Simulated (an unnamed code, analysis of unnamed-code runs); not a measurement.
# Migration in TaAlO4 (C2/m): V_O hop (2.5 Å), charge +2, part 4 of 4

Aim: the barrier of one jump in TaAlO4 (C2/m) at charge +2: V_O hop (2.5 Å). The model is a cell of 48 host atoms with 1 O taken out; O is the atom that moves.

unnamed code; plane-wave PAW DFT, LDA; nudged elastic band between two relaxed defect structures at fixed charge in a uniform background.

So far, barrier forward (eV): step 4 (nudged elastic band, charge +2) 0.189.

### 5. Band with another choice: the other initial path

Another first guess tests whether the band finds the same path.

This step: plane-wave PAW DFT, LDA; nudged elastic band between two relaxed defect structures at fixed charge in a uniform background.

Contents of qp2.try0/input.yaml:

```yaml
crystal:
  lattice:
    - [-1.95138911, 3.74990733, 6.0985647]
    - [10.10038375, 0.0, 6.1005977]
    - [12.05177286, 3.74990733, 0.00203299]
  atoms:
    - { symbol: Ta, position: [0.06205211, 0.16628793, 0.43869185] }
    - { symbol: Ta, position: [0.07211797, 0.17421767, 0.92847092] }
    - { symbol: Ta, position: [0.57343746, 0.68338329, 0.4271393] }
    - { symbol: Ta, position: [0.56201412, 0.66633183, 0.93864423] }
    - { symbol: Ta, position: [0.44042992, 0.32653088, 0.06969749] }
    - { symbol: Ta, position: [0.44379038, 0.31546979, 0.55693361] }
    - { symbol: Ta, position: [0.93259414, 0.83125382, 0.06811855] }
    - { symbol: Ta, position: [0.93090164, 0.83607308, 0.56015473] }
    - { symbol: Al, position: [0.29884557, 0.51699293, 0.18063948] }
    - { symbol: Al, position: [0.30025002, 0.51915573, 0.70033693] }
    - { symbol: Al, position: [0.8165059, 0.01841058, 0.18405706] }
    - { symbol: Al, position: [0.82007875, -0.00422572, 0.70185711] }
    - { symbol: Al, position: [0.18758716, 0.99154448, 0.30713969] }
    - { symbol: Al, position: [0.1883513, 0.98703616, 0.81239403] }
    - { symbol: Al, position: [0.69089609, 0.49045688, 0.30982067] }
    - { symbol: Al, position: [0.69346388, 0.48569548, 0.8130048] }
    - { symbol: O, position: [0.28567882, 0.92104663, 0.21577376] }
    - { symbol: O, position: [0.27869883, 0.92151625, 0.72200768] }
    - { symbol: O, position: [0.7794149, 0.42135426, 0.22128524] }
    - { symbol: O, position: [0.78483793, 0.42191286, 0.71488888] }
    - { symbol: O, position: [0.21679063, 0.58121491, 0.27906628] }
    - { symbol: O, position: [0.21163967, 0.57408213, 0.78894837] }
    - { symbol: O, position: [0.72438659, 0.0820243, 0.27620816] }
    - { symbol: O, position: [0.72168114, 0.07634891, 0.78390574] }
    - { symbol: O, position: [0.40414404, 0.46006291, 0.09842704] }
    - { symbol: O, position: [0.90942441, 0.96966681, 0.09117762] }
    - { symbol: O, position: [0.90227958, 0.96195093, 0.59654152] }
    - { symbol: O, position: [0.09934252, 0.03208518, 0.40875173] }
    - { symbol: O, position: [0.09655899, 0.03761218, 0.90416134] }
    - { symbol: O, position: [0.57539482, 0.52462059, 0.42526197] }
    - { symbol: O, position: [0.59184258, 0.53957983, 0.90126058] }
    - { symbol: O, position: [0.32164778, 0.15010104, 0.2041837] }
    - { symbol: O, position: [0.30769372, 0.16499473, 0.69306534] }
    - { symbol: O, position: [0.79960885, 0.66977017, 0.20110894] }
    - { symbol: O, position: [0.79641099, 0.67534634, 0.67894445] }
    - { symbol: O, position: [0.18726038, 0.33546075, 0.30775085] }
    - { symbol: O, position: [0.20932326, 0.33497668, 0.79128436] }
    - { symbol: O, position: [0.70316326, 0.84009307, 0.29730034] }
    - { symbol: O, position: [0.69297724, 0.82974788, 0.81344236] }
    - { symbol: O, position: [0.06421372, 0.79596155, 0.44075639] }
    - { symbol: O, position: [0.05817736, 0.79614133, 0.94254672] }
    - { symbol: O, position: [0.55224394, 0.28105315, 0.44844716] }
    - { symbol: O, position: [0.5598288, 0.30035298, 0.93636851] }
    - { symbol: O, position: [0.43925338, 0.69449789, 0.06992257] }
    - { symbol: O, position: [0.43880107, 0.68800371, 0.56178992] }
    - { symbol: O, position: [0.94497007, 0.20646772, 0.0556172] }
    - { symbol: O, position: [0.93078844, 0.20296557, 0.56145778] }
total_charge: 2
basis:
  ecutwfc: 420
  xc_grid: 2
hamiltonian:
  xc: lda
kpoints:
  mp_grid: { grid: [1, 1, 1] }
scf:
  occupations: { method: fixed }
  max_iter: 60
output:
  forces: true
neb:
  images: 5
  f_tol: 0.05
  climbing: true
  initial_path: idpp
  max_iterations: 30
  order_check: false
  final_atoms:
    - { symbol: Ta, position: [0.06919649, 0.16272861, 0.44160534] }
    - { symbol: Ta, position: [0.06754662, 0.16742801, 0.9337596] }
    - { symbol: Ta, position: [0.55636469, 0.68336348, 0.44492225] }
[... 2 atom lines left out ...]
    - { symbol: Ta, position: [0.42662444, 0.31536721, 0.57474377] }
[... 3 atom lines left out ...]
    - { symbol: Al, position: [0.30928378, 0.50825984, 0.69205956] }
[... 4 atom lines left out ...]
    - { symbol: Al, position: [0.69982091, 0.47958715, 0.30150305] }
[... 1 atom line left out ...]
    - { symbol: O, position: [0.27848321, 0.92232245, 0.21794962] }
[... 2 atom lines left out ...]
    - { symbol: O, position: [0.78336518, 0.41742527, 0.7227893] }
    - { symbol: O, position: [0.21518897, 0.57654852, 0.2870689] }
[... 2 atom lines left out ...]
    - { symbol: O, position: [0.71429478, 0.07745969, 0.78615588] }
[... 5 atom lines left out ...]
    - { symbol: O, position: [0.42473823, 0.47419506, 0.57653963] }
[... 2 atom lines left out ...]
    - { symbol: O, position: [0.29681854, 0.15877036, 0.70454063] }
[... 8 atom lines left out ...]
    - { symbol: O, position: [0.56123526, 0.31067975, 0.44010248] }
[... 2 atom lines left out ...]
    - { symbol: O, position: [0.44799629, 0.71785866, 0.55335188] }
[... 1 atom line left out ...]
    - { symbol: O, position: [0.93582645, 0.20282531, 0.56103115] }
```

Started as:

```sh
$ dft run input.yaml --threads 4 --pin off --max-ram 7536MiB --backend cpu --events-out ev --progress --plain --runs-dir out
```

Numbers of over 12 decimals in the logs are rounded to 6 here.

The log of the run:

```text
[...]
parallel-image band execution: 4 concurrent image workers
NEB image 0
Crystal: 47 atoms, lattice volume = 551.255 Å³
Basis set: ecut = 420 eV, 10815 PW (Γ), exchange–correlation on 100×160×180 points (8 copies of the dense FFT grid, shifted against one another)
Bands: 203, of which v1, the nominal top of the filled ones, is band 156 counted from 1 (155 counted from 0)
Symmetry: 1 space group operations
k-points: 1
[...]
SCF iter   1: F=—  HF=-98857.221863 eV  |F-HF|=—  |Δ(HF+E_count)|=         —  Δρ=1.25e-2  dr2=1.83e0  ethr=1.77e-3  ⟨swp⟩=6.0  Hψ=750  notcnv=0  defer=45
[...]
SCF iter  11: F=-98856.714527 eV  HF=-98856.714527 eV  |F-HF|=6.58e-9  |Δ(HF+E_count)|=   1.08e-7  Δρ=1.88e-6  dr2=2.75e-8  ethr=3.21e-11  ⟨swp⟩=3.0  Hψ=752  notcnv=0
SCF 1 converged in 11 iterations: F = -98856.714527 eV  dr2 = 2.75e-8
[...]
NEB image 6
[...]
SCF 2 converged in 11 iterations: F = -98856.714470 eV  dr2 = 2.82e-8
[...]
NEB end point (image 0): max|allowed force component| = 8.909e-3 eV/Å (the criterion of neb.relax_end_points is 1.000e-2)
NEB end point (image 6): max|allowed force component| = 1.355e-2 eV/Å (the criterion of neb.relax_end_points is 1.000e-2)
NEB image 1
[...]
SCF 3 converged in 11 iterations: F = -98856.463595 eV  dr2 = 4.86e-8
NEB image 2
[...]
6    2.4472      0.000057                                 —
  climbing-image geometry (image 3):
  cell:  # Å, volume = 551.2550 Å³
    - [-1.95138911, 3.74990733, 6.0985647]
    - [10.10038375, 0.0, 6.1005977]
    - [12.05177286, 3.74990733, 0.00203299]
  atoms:
    - { symbol: Ta, position: [0.069946, 0.163532, 0.439792] }
    - { symbol: Ta, position: [0.069244, 0.171625, 0.931672] }
    - { symbol: Ta, position: [0.562246, 0.690162, 0.438688] }
    - { symbol: Ta, position: [0.561219, 0.672295, 0.931019] }
    - { symbol: Ta, position: [0.438957, 0.326444, 0.070804] }
    - { symbol: Ta, position: [0.437874, 0.308650, 0.563072] }
    - { symbol: Ta, position: [0.930844, 0.827156, 0.070104] }
    - { symbol: Ta, position: [0.930142, 0.835218, 0.562036] }
    - { symbol: Al, position: [0.303095, 0.517694, 0.180661] }
    - { symbol: Al, position: [0.298627, 0.516245, 0.702336] }
    - { symbol: Al, position: [0.812799, 0.011423, 0.188224] }
    - { symbol: Al, position: [0.820351, 0.000437, 0.697928] }
    - { symbol: Al, position: [0.179796, 0.998302, 0.303903] }
    - { symbol: Al, position: [0.187383, 0.987274, 0.813647] }
    - { symbol: Al, position: [0.701464, 0.482504, 0.299523] }
    - { symbol: Al, position: [0.697133, 0.480959, 0.821228] }
    - { symbol: O, position: [0.281447, 0.937810, 0.211292] }
    - { symbol: O, position: [0.279458, 0.922902, 0.721549] }
    - { symbol: O, position: [0.790109, 0.426314, 0.210818] }
    - { symbol: O, position: [0.789590, 0.429730, 0.719469] }
    - { symbol: O, position: [0.210482, 0.569182, 0.282296] }
    - { symbol: O, position: [0.209984, 0.572556, 0.790922] }
    - { symbol: O, position: [0.720718, 0.075856, 0.280278] }
    - { symbol: O, position: [0.718631, 0.060962, 0.790418] }
[...]
- { symbol: O, position: [0.443115, 0.698760, 0.065003] }
    - { symbol: O, position: [0.435523, 0.698210, 0.565472] }
    - { symbol: O, position: [0.939786, 0.202903, 0.061284] }
    - { symbol: O, position: [0.936014, 0.205869, 0.557883] }
[key lines of the parts left out:]
SCF converged after 6 iterations
Free energy (F): -98856.526443 eV
Fermi energy:    6.454771 eV
```

Wall time 2.4 min (4 threads of Arm Neoverse V2, shared host); peak memory 1.9 GiB; 6.3 min of CPU time.

The change under test: the other initial path; step limits can differ too, as the input shows.

Images along the path:

```
image  path (Å)  energy (eV)      O30: x, y, z (Å)
    0     0.000       0.0000   9.301, 3.752, 6.710
    1     0.407       0.0690   9.519, 3.754, 6.549
    2     0.814       0.1482   9.800, 3.755, 6.339
    3     1.221       0.1881  10.104, 3.756, 6.098
    4     1.630       0.1484  10.409, 3.755, 5.855
    5     2.038       0.0689  10.691, 3.755, 5.645
    6     2.447       0.0001  10.909, 3.755, 5.484
```

This step gave:

```yaml
free_energy: -98856.5264 eV
barrier_forward: 0.1881 eV
barrier_backward: 0.1880 eV
end_less_start: 5.66e-5 eV
hop_length: 2.022 Å
```

Track of the atom that was set to move:

```
image  x (Å)  y (Å)  z (Å)  nearest neighbour  distance (Å)
    0  9.301  3.752   6.71                 Ta          1.89
    1  9.519  3.754  6.549                 Ta         1.872
    2    9.8  3.755  6.339                 Ta         1.859
    3   10.1  3.756  6.098                 Ta         1.869
    4  10.41  3.755  5.855                 Ta         1.859
    5  10.69  3.755  5.645                 Ta         1.872
    6  10.91  3.755  5.484                 Ta          1.89
```

This gives 0.188 eV against the band's 0.189 eV, in 7 iterations against 6.

### 6. Results

```
barrier forward                         : 0.19 eV
barrier backward                        : 0.19 eV
end less start                          : 0.00 eV
hop length                              : 2.02 Å
band iterations, as the log counts them : 6
```

The top of the band lies 0.19 eV above the start and 0.19 eV above the end, which are alike in energy and neighbours. With an assumed prefactor of 1e13 per second it gives one hop a second along this one path at about 70 K; whether such hops link up through the crystal wasn't checked. The order of the top as a saddle was not checked for all atoms, so a bent path could be lower. No image-charge correction is applied; it largely cancels along a path if the charge stays localised alike. Keep in mind: sampling at the zone centre alone can move energies of charged and open-shell states by tenths of an eV or more in cells of this size; periodic copies of the defect are only 7.4 Å apart; spin–orbit coupling, which can matter with heavy atoms, is left out.

[Logs are printed without paths, hosts, clocks, repeated set-up lines and the standing remarks that a program may print on its own settings, such as how far it seeks lower states.]

[Hosts, paths, dates, database ids (printed as entryN), source tags and the programs' standing remarks are cut or masked in the printed files.]
